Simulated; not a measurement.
# Decaying states in the gap of Ag3SBr

How good a tunnel barrier is Ag3SBr, and along which direction does it leak most?

Method: PBE DFT, plane waves, PAW files, in the first sound run; inputs show where later runs differ.

This is a report of a sequence of runs, with most program output left out.

### Step 1. Set-up

The structure is monoclinic, space group Pm (No. 6). The conventional cell has a = 4.922 Å, b = 4.825 Å, c = 4.981 Å, α = 90.00°, β = 93.28°, γ = 90.00°. Ag has 2 S at 2.52 Å and 2 Br at 2.94 to 3.20 Å and 2 Ag at 3.05 Å nearest. Nearest to Ag lie 2 S at 2.53 to 2.55 Å and 3 Ag at 2.95 to 3.05 Å and 2 Br at 3.11 Å. Nearest to Ag lie 2 S at 2.48 to 2.53 Å and 1 Ag at 2.95 Å and 2 Br at 3.10 Å. S has 6 Ag at 2.48 to 2.55 Å nearest. Nearest to Br lie 6 Ag at 2.94 to 3.20 Å. Farther neighbours and most contacts between anions are not listed.

### Step 2. The bulk crystal and its band edges

The energy window and the wavevectors of the next steps follow from the band edges, so these are searched first, off the mesh as well.

input.yaml reads:

```yaml
crystal:
  lattice:
    - [4.9217085532, 0.0, 0.0]
    - [0.0, 4.825298, 0.0]
    - [-0.2847075536, 0.0, 4.9725200491]
  atoms:
    - { symbol: Ag, position: [0.509745, 0.0, 0.633248] }
    - { symbol: Ag, position: [0.39501, 0.5, 0.982903] }
    - { symbol: Ag, position: [0.985456, 0.5, 0.392605] }
    - { symbol: S, position: [0.495991, 0.5, 0.489975] }
    - { symbol: Br, position: [0.998798, 0.0, 0.001269] }
kpoints:
  mp_grid: { grid: [5, 5, 5] }
  band_path: { path: [VBM, CBM], npoints: 30 }
scf:
  occupations: { method: fixed }
hamiltonian:
  xc: pbe
output:
  eigenvalues: true
```

The run is started by

```
$ dft run input.yaml --threads 2 --pin off --max-ram 4096MiB --backend cpu --events-out ev --progress --plain --runs-dir out
```

It took 2.2 min on 2 threads of Arm Neoverse N1, shared host; peak memory 0.45 GiB; 4.3 min of CPU time.

This step gave:

- free energy: -26457.5935 eV
- Fermi energy: 8.163 eV
- gap on the k-mesh: 0.3785 eV
- gap on path: 0.3496 eV, by band count; negative where bands overlap
- direct gap on path: 1.042 eV
- edge places on path: 0, 0.7649 1/A along the path

The electronic bands at the labelled points (eV, zero at the Fermi level (highest filled level under fixed occupations); # counts the bands kept):

| point | #18 | #19 | #20 | #21 | #22 | #23 | #24 | #25 |
| --- | --- | --- | --- | --- | --- | --- | --- | --- |
| VBM | -1.77 | -1.61 | -0.69 | 0.03 | 3.12 | 3.67 | 4.40 | 4.94 |
| halfway | -1.59 | -1.30 | -1.15 | -0.20 | 1.80 | 3.16 | 4.21 | 5.74 |
| CBM | -1.81 | -0.87 | -0.71 | -0.67 | 0.38 | 2.52 | 3.01 | 7.55 |

The searched edges give 0.350 eV, under the 0.378 eV of the mesh, which misses an edge.

### Step 3. Complex bands, plane (001)

This step: PBE DFT, plane waves, PAW files; complex bands by layer matching along the plane's normal.

The same crystal is laid in a cell whose first two vectors span the (001) plane (indices of the standard conventional cell, whose axes can be ordered otherwise than in the bulk input). At fixed energy and wavevector in the plane the solver finds all kz, real and complex. A few wavevectors are listed, (0, 0), (-0.2448, -0.5) and (0.5, 0) in units of the plane's reciprocal vectors; the slowest state needn't be among them.

input.yaml reads:

```yaml
crystal:
  lattice:
    - [4.9217085532, 0.0, 0.0]
    - [0.0, 4.825298, 0.0]
    - [0.2847075536, 0.0, 4.9725200491]
  atoms:
    - { symbol: Ag, position: [0.490255, 0.0, 0.633248] }
    - { symbol: Ag, position: [0.60499, 0.5, 0.982903] }
    - { symbol: Ag, position: [0.014544, 0.5, 0.392605] }
    - { symbol: S, position: [0.504009, 0.5, 0.489975] }
    - { symbol: Br, position: [0.001202, 0.0, 0.001269] }
kpoints:
  mp_grid: { grid: [5, 5, 5] }
scf:
  occupations: { method: fixed }
hamiltonian:
  xc: pbe
output:
  eigenvalues: true
  transmission:
    leads: [[0, 0]]
    kpoints: [[0.0, 0.0], [-0.2448, -0.5], [0.5, 0.0]]
    e_range: [-1.0, 1.35]
    de: 0.05
```

The job ended after 1.9 min (2 threads; peak memory 0.59 GiB).

This step gave:

```
level to which the leads are filled                       : 0.1892 eV from the Fermi level
decay constant at the filling level, zone centre          : 0.07352 Å⁻¹
decay constant at the filling level, slowest listed point : 0.0735 Å⁻¹
```

K parallel (0, 0); values up to 1.5 1/Å, a degenerate pair printed once or twice; energies at which all values exceed this have no row. Table of Im kz of the slowest decaying states by energy, zero at the highest filled level on the SCF mesh:

| energy (eV) | decay 1 (Å⁻¹) | decay 2 (Å⁻¹) | decay 3 (Å⁻¹) | decay 4 (Å⁻¹) |
| --- | --- | --- | --- | --- |
| -1.000 | 0.176 | 0.403 | 0.488 | 0.522 |
| -0.800 | 0.189 | 0.224 | 0.355 | 0.547 |
| -0.600 | 0.0740 | 0.172 | 0.371 | 0.565 |
| -0.400 | 0.102 | 0.351 | 0.438 | 0.580 |
| -0.200 | 0.106 | 0.419 | 0.481 | 0.596 |
| 0.000 | 0.0975 | 0.462 | 0.510 | 0.612 |
| 0.200 | 0.0735 | 0.494 | 0.532 | 0.628 |
| 0.400 | 0.517 | 0.548 | 0.643 | 1.01 |
| 0.600 | 0.536 | 0.562 | 0.657 | 1.02 |
| 0.800 | 0.550 | 0.574 | 0.670 | 1.03 |
| 1.000 | 0.467 | 0.562 | 0.683 | 0.702 |
| 1.200 | 0.417 | 0.570 | 0.697 | 0.771 |

K parallel (0, 0). Re kz of states that move upwards against energy, zero at the highest filled level on the SCF mesh:

| energy (eV) | channel 1 (Å⁻¹) | channel 2 (Å⁻¹) |
| --- | --- | --- |
| -1.000 | -0.493 | -0.136 |
| -0.900 | -0.368 | -0.0743 |
| -0.800 | -0.117 | - |
| -0.650 | -0.538 | 0.202 |
| -0.550 | - | - |
| -0.450 | - | - |
| -0.350 | - | - |
| -0.200 | - | - |
| -0.100 | - | - |
| 0.000 | - | - |
| 0.100 | - | - |
| 0.250 | - | - |
| 0.350 | - | - |
| 0.450 | 0.0511 | - |
| 0.550 | 0.0817 | - |
| 0.700 | 0.117 | - |
| 0.800 | 0.138 | - |
| 0.900 | 0.158 | - |
| 1.000 | 0.177 | - |
| 1.150 | 0.204 | - |
| 1.250 | 0.223 | - |
| 1.350 | 0.241 | - |

K parallel (-0.2448, -0.5); values up to 1.5 1/Å, a degenerate pair printed once or twice; energies at which all values exceed this have no row. The Im kz of the slowest decaying states by energy, zero at the highest filled level on the SCF mesh:

| energy (eV) | decay 1 (Å⁻¹) | decay 2 (Å⁻¹) | decay 3 (Å⁻¹) | decay 4 (Å⁻¹) |
| --- | --- | --- | --- | --- |
| -1.000 | 0.0671 | 0.145 | 0.322 | 0.344 |
| -0.900 | 0.0189 | 0.194 | 0.297 | 0.332 |
| -0.750 | 0.213 | 0.270 | 0.299 | 0.735 |
| -0.650 | 0.201 | 0.252 | 0.257 | 0.751 |
| -0.550 | 0.165 | 0.230 | 0.275 | 0.765 |
| -0.400 | 0.129 | 0.208 | 0.353 | 0.782 |
| -0.300 | 0.210 | 0.261 | 0.392 | 0.791 |
| -0.200 | 0.260 | 0.296 | 0.426 | 0.800 |
| -0.050 | 0.313 | 0.332 | 0.473 | 0.811 |
| 0.000 | 0.328 | 0.342 | 0.488 | 0.810 |
| 0.050 | 0.0668 | 0.341 | 0.351 | 0.503 |
| 0.200 | 0.180 | 0.376 | 0.376 | 0.546 |
| 0.300 | 0.219 | 0.390 | 0.396 | 0.567 |
| 0.400 | 0.249 | 0.403 | 0.415 | 0.580 |
| 0.550 | 0.284 | 0.423 | 0.440 | 0.588 |
| 0.650 | 0.304 | 0.435 | 0.456 | 0.590 |
| 0.750 | 0.322 | 0.447 | 0.470 | 0.590 |
| 0.900 | 0.347 | 0.459 | 0.489 | 0.588 |
| 1.000 | 0.365 | 0.459 | 0.501 | 0.579 |
| 1.100 | 0.384 | 0.448 | 0.511 | 0.566 |
| 1.250 | 0.411 | 0.424 | 0.525 | 0.546 |
| 1.350 | 0.375 | 0.457 | 0.532 | 0.534 |

K parallel (0.5, 0); values up to 1.5 1/Å, a degenerate pair printed once or twice; energies at which all values exceed this have no row. Table of Im kz of the slowest decaying states by energy, zero at the highest filled level on the SCF mesh:

| energy (eV) | decay 1 (Å⁻¹) | decay 2 (Å⁻¹) | decay 3 (Å⁻¹) | decay 4 (Å⁻¹) |
| --- | --- | --- | --- | --- |
| -1.000 | 0.0379 | 0.173 | 0.227 | 0.668 |
| -0.800 | 0.117 | 0.342 | 0.702 | 0.854 |
| -0.600 | 0.441 | 0.645 | 0.830 | 0.983 |
| -0.400 | 0.172 | 0.500 | 0.620 | 0.878 |
| -0.200 | 0.0236 | 0.280 | 0.540 | 0.600 |
| 0.000 | 0.140 | 0.340 | 0.569 | 0.586 |
| 0.200 | 0.232 | 0.323 | 0.381 | 0.590 |
| 0.400 | 0.232 | 0.412 | 0.485 | 0.606 |
| 0.600 | 0.238 | 0.435 | 0.488 | 0.618 |
| 0.800 | 0.238 | 0.452 | 0.469 | 0.589 |
| 1.000 | 0.233 | 0.444 | 0.466 | 0.502 |
| 1.200 | 0.222 | 0.415 | 0.440 | 0.476 |

At the listed wavevectors the last open channel is at +0.00 eV and the next at +0.40 eV on the grid. At +0.20 eV, the grid energy nearest the filling level (the middle of the gap on the SCF mesh), the slowest state at the listed wavevectors decays with κ = 0.0735 Å⁻¹, its amplitude falling by e over 14 Å. Through 1 nm of this crystal that state's transmission falls by exp(−2 × 0.0735 Å⁻¹ × 10 Å) = 0.23.

### Step 4. Decay over the two-dimensional zone

The listed points could miss the slowest state, so one energy near mid-gap is solved on a mesh of 8×8.

input.yaml: that of step 3 with these lines changed.

```diff
@@ -19,6 +19,2 @@
   eigenvalues: true
-  transmission:
-    leads: [[0, 0]]
-    kpoints: [[0.0, 0.0], [-0.2448, -0.5], [0.5, 0.0]]
-    e_range: [-1.0, 1.35]
-    de: 0.05
+  transmission: { leads: [[0, 0]], kmesh: [8, 8], e_range: [0.17, 0.18], de: 0.05 }
```

Elapsed: 84 s, on 2 threads; peak memory 0.67 GiB.

This step gave:

- least decay constant on the mesh: 0.0785 Å⁻¹

Slowest decay constant (1/Å; 0 where a channel is open) over k1 and k2. At 0.1700 eV from the Fermi level.

Ten even steps from '0' (0.078) to '9' (0.399):
```
54357534
44569654
54642464
55720275
54642464
44569654
54357534
54244424
```
Columns: k1 (b1) from -0.5 to 0.375; rows upwards: k2 (b2) from -0.5 to 0.375.

The least value on the mesh is 0.0785 Å⁻¹ at +0.17 eV. At that energy the listed points give about 0.0783 Å⁻¹ by interpolation, so the mesh holds no clearly slower state.

### Step 5. Complex bands, plane (100)

The same for the (100) plane, at (0, 0), (-0.5, 0.2135) and (0.5, 0), to see how the decay depends on direction.

input.yaml reads:

```yaml
crystal:
  lattice:
    - [4.825298, 0.0, 0.0]
    - [0.0, 4.9806640149, 0.0]
    - [0.0, 0.2813375079, 4.9136609864]
  atoms:
    - { symbol: Ag, position: [0.0, 0.366752, 0.509745] }
    - { symbol: Ag, position: [0.5, 0.017097, 0.39501] }
    - { symbol: Ag, position: [0.5, 0.607395, 0.985456] }
    - { symbol: S, position: [0.5, 0.510025, 0.495991] }
    - { symbol: Br, position: [0.0, 0.998731, 0.998798] }
kpoints:
  mp_grid: { grid: [5, 5, 5] }
scf:
  occupations: { method: fixed }
hamiltonian:
  xc: pbe
output:
  eigenvalues: true
  transmission:
    leads: [[0, 0]]
    kpoints: [[0.0, 0.0], [-0.5, 0.2135], [0.5, 0.0]]
    e_range: [-1.0, 1.35]
    de: 0.06
```

The job ended after 1.7 min (2 threads; peak memory 0.58 GiB).

This step gave:

```yaml
decay_constant_at_the_filling_level_zone_centre: 0.08936 Å⁻¹
decay_constant_at_the_filling_level_slowest_listed_point: 0.0894 Å⁻¹
```

K parallel (0, 0); values up to 1.5 1/Å, a degenerate pair printed once or twice; energies at which all values exceed this have no row. Im kz of the slowest decaying states against energy, zero at the highest filled level on the SCF mesh:

| energy (eV) | decay 1 (Å⁻¹) | decay 2 (Å⁻¹) | decay 3 (Å⁻¹) | decay 4 (Å⁻¹) |
| --- | --- | --- | --- | --- |
| -1.000 | 0.0992 | 0.310 | 0.335 | 0.465 |
| -0.880 | 0.282 | 0.323 | 0.469 | 0.648 |
| -0.760 | 0.0358 | 0.206 | 0.305 | 0.483 |
| -0.640 | 0.275 | 0.316 | 0.500 | 0.715 |
| -0.520 | 0.145 | 0.223 | 0.416 | 0.517 |
| -0.400 | 0.177 | 0.259 | 0.464 | 0.534 |
| -0.280 | 0.156 | 0.315 | 0.496 | 0.550 |
| -0.160 | 0.143 | 0.350 | 0.520 | 0.565 |
| -0.040 | 0.129 | 0.375 | 0.539 | 0.579 |
| 0.020 | 0.121 | 0.386 | 0.547 | 0.586 |
| 0.080 | 0.112 | 0.395 | 0.555 | 0.593 |
| 0.200 | 0.0894 | 0.410 | 0.568 | 0.606 |
| 0.260 | 0.0739 | 0.417 | 0.574 | 0.612 |
| 0.380 | 0.429 | 0.584 | 0.624 | 0.864 |
| 0.500 | 0.438 | 0.593 | 0.635 | 0.871 |
| 0.620 | 0.446 | 0.601 | 0.646 | 0.879 |
| 0.740 | 0.453 | 0.607 | 0.657 | 0.890 |
| 0.860 | 0.459 | 0.613 | 0.667 | 0.903 |
| 0.980 | 0.434 | 0.493 | 0.618 | 0.677 |
| 1.100 | 0.386 | 0.550 | 0.621 | 0.686 |
| 1.220 | 0.357 | 0.586 | 0.625 | 0.695 |
| 1.340 | 0.333 | 0.616 | 0.627 | 0.703 |

K parallel (0, 0). Re kz of states that move upwards against energy, zero at the highest filled level on the SCF mesh:

| energy (eV) | channel 1 (Å⁻¹) | channel 2 (Å⁻¹) |
| --- | --- | --- |
| -1.000 | -0.0788 | - |
| -0.940 | -0.0526 | - |
| -0.880 | -0.587 | -0.0182 |
| -0.820 | -0.501 | - |
| -0.760 | -0.414 | - |
| -0.700 | -0.273 | 0.0187 |
| -0.640 | -0.481 | 0.0762 |
| -0.580 | -0.327 | 0.164 |
| -0.520 | - | - |
| -0.460 | - | - |
| -0.340 | - | - |
| -0.280 | - | - |
| -0.220 | - | - |
| -0.160 | - | - |
| -0.100 | - | - |
| -0.040 | - | - |
| 0.020 | - | - |
| 0.080 | - | - |
| 0.140 | - | - |
| 0.200 | - | - |
| 0.260 | - | - |
| 0.320 | - | - |
| 0.380 | 0.00892 | - |
| 0.440 | 0.0559 | - |
| 0.500 | 0.0797 | - |
| 0.560 | 0.0988 | - |
| 0.620 | 0.116 | - |
| 0.680 | 0.131 | - |
| 0.800 | 0.160 | - |
| 0.860 | 0.173 | - |
| 0.920 | 0.186 | - |
| 0.980 | 0.199 | - |
| 1.040 | 0.211 | - |
| 1.100 | 0.224 | - |
| 1.160 | 0.236 | - |
| 1.220 | 0.248 | - |
| 1.280 | 0.260 | - |
| 1.340 | 0.272 | - |

K parallel (-0.5, 0.2135); values up to 1.5 1/Å, a degenerate pair printed once or twice; energies at which all values exceed this have no row. The Im kz of the slowest decaying states by energy, zero at the highest filled level on the SCF mesh:

| energy (eV) | decay 1 (Å⁻¹) | decay 2 (Å⁻¹) | decay 3 (Å⁻¹) | decay 4 (Å⁻¹) |
| --- | --- | --- | --- | --- |
| -1.000 | 0.0685 | 0.0894 | 0.211 | 0.381 |
| -0.880 | 0.106 | 0.234 | 0.382 | 0.650 |
| -0.760 | 0.102 | 0.241 | 0.375 | 0.660 |
| -0.640 | 0.0749 | 0.234 | 0.378 | 0.671 |
| -0.520 | 0.209 | 0.424 | 0.683 | 0.723 |
| -0.400 | 0.140 | 0.157 | 0.483 | 0.695 |
| -0.280 | 0.215 | 0.272 | 0.552 | 0.689 |
| -0.160 | 0.264 | 0.344 | 0.596 | 0.641 |
| -0.040 | 0.300 | 0.398 | 0.545 | 0.683 |
| 0.020 | 0.315 | 0.419 | 0.528 | 0.697 |
| 0.080 | 0.0984 | 0.328 | 0.438 | 0.513 |
| 0.200 | 0.174 | 0.353 | 0.467 | 0.490 |
| 0.260 | 0.199 | 0.365 | 0.479 | 0.481 |
| 0.380 | 0.239 | 0.387 | 0.466 | 0.497 |
| 0.500 | 0.270 | 0.408 | 0.454 | 0.510 |
| 0.620 | 0.298 | 0.429 | 0.444 | 0.520 |
| 0.740 | 0.322 | 0.435 | 0.450 | 0.527 |
| 0.860 | 0.346 | 0.426 | 0.467 | 0.532 |
| 0.980 | 0.372 | 0.418 | 0.471 | 0.535 |
| 1.100 | 0.403 | 0.410 | 0.457 | 0.537 |
| 1.220 | 0.402 | 0.416 | 0.450 | 0.538 |
| 1.340 | 0.368 | 0.394 | 0.495 | 0.537 |

K parallel (0.5, 0); values up to 1.5 1/Å, a degenerate pair printed once or twice; energies at which all values exceed this have no row. The Im kz of the slowest decaying states by energy, zero at the highest filled level on the SCF mesh:

| energy (eV) | decay 1 (Å⁻¹) | decay 2 (Å⁻¹) | decay 3 (Å⁻¹) | decay 4 (Å⁻¹) |
| --- | --- | --- | --- | --- |
| -1.000 | 0.0301 | 0.224 | 0.460 | 0.765 |
| -0.820 | 0.268 | 0.601 | 0.645 | 0.690 |
| -0.640 | 0.294 | 0.549 | 0.640 | 0.695 |
| -0.520 | 0.302 | 0.525 | 0.612 | 0.730 |
| -0.340 | 0.0303 | 0.295 | 0.509 | 0.571 |
| -0.160 | 0.150 | 0.195 | 0.501 | 0.532 |
| 0.020 | 0.200 | 0.271 | 0.496 | 0.499 |
| 0.200 | 0.232 | 0.344 | 0.477 | 0.492 |
| 0.320 | 0.248 | 0.379 | 0.467 | 0.489 |
| 0.500 | 0.266 | 0.421 | 0.456 | 0.485 |
| 0.680 | 0.278 | 0.445 | 0.458 | 0.480 |
| 0.860 | 0.286 | 0.431 | 0.474 | 0.494 |
| 0.980 | 0.288 | 0.420 | 0.470 | 0.520 |
| 1.160 | 0.290 | 0.399 | 0.463 | 0.559 |
| 1.340 | 0.288 | 0.372 | 0.422 | 0.455 |

At the listed wavevectors the last open channel is at +0.02 eV and the next at +0.38 eV on the grid. At +0.20 eV, the grid energy nearest the filling level (the middle of the gap on the SCF mesh), the slowest state at the listed wavevectors decays with κ = 0.0894 Å⁻¹, its amplitude falling by e over 11 Å; the first such run, plane (001), gave 0.0735 Å⁻¹.

### Step 6. Band edges at another level, cutoff 960 eV

This step: PBE DFT, plane waves, norm-conserving files.

The edges again with norm-conserving files, at the same atoms. Against that run the cutoff is 960 eV against 420.

input.yaml reads:

```yaml
crystal:
  lattice:
    - [4.9217085532, 0.0, 0.0]
    - [0.0, 4.825298, 0.0]
    - [-0.2847075536, 0.0, 4.9725200491]
  atoms:
    - { symbol: Ag, position: [0.509745, 0.0, 0.633248] }
    - { symbol: Ag, position: [0.39501, 0.5, 0.982903] }
    - { symbol: Ag, position: [0.985456, 0.5, 0.392605] }
    - { symbol: S, position: [0.495991, 0.5, 0.489975] }
    - { symbol: Br, position: [0.998798, 0.0, 0.001269] }
kpoints:
  mp_grid: { grid: [5, 5, 5] }
  band_path: { path: [VBM, CBM], npoints: 30 }
scf:
  occupations: { method: fixed }
hamiltonian:
  xc: pbe
  pseudopotentials: { kind: nc }
output:
  eigenvalues: true
```

It took 6.7 min on 2 threads; peak memory 0.89 GiB; 13 min of CPU time.

Numbers from this step:

```yaml
free_energy: -13478.0198 eV
fermi_energy: 8.212 eV
gap_on_the_k_mesh: 0.3778 eV
gap_on_path: 0.3488 eV, by band count; negative where bands overlap
direct_gap_on_path: 1.041 eV
```

The electronic bands at the labelled points (eV, zero at the Fermi level (highest filled level under fixed occupations); # counts the bands kept):

| point | #18 | #19 | #20 | #21 | #22 | #23 | #24 | #25 |
| --- | --- | --- | --- | --- | --- | --- | --- | --- |
| VBM | -1.77 | -1.61 | -0.69 | 0.03 | 3.12 | 3.68 | 4.40 | 4.95 |
| halfway | -1.59 | -1.30 | -1.15 | -0.20 | 1.80 | 3.16 | 4.21 | 5.74 |
| CBM | -1.80 | -0.87 | -0.71 | -0.67 | 0.38 | 2.52 | 3.01 | 7.55 |

The searched edges give 0.349 eV, under the 0.378 eV of the mesh, which misses an edge.

(Part 1 of 2 ends here.)

[Logs are printed without paths, hosts, clocks, repeated set-up lines and the standing remarks that a program may print on its own settings, such as how far it seeks lower states.]

[Hosts, paths, dates, database ids (printed as entryN), source tags and the programs' standing remarks are cut or masked in the printed files.]
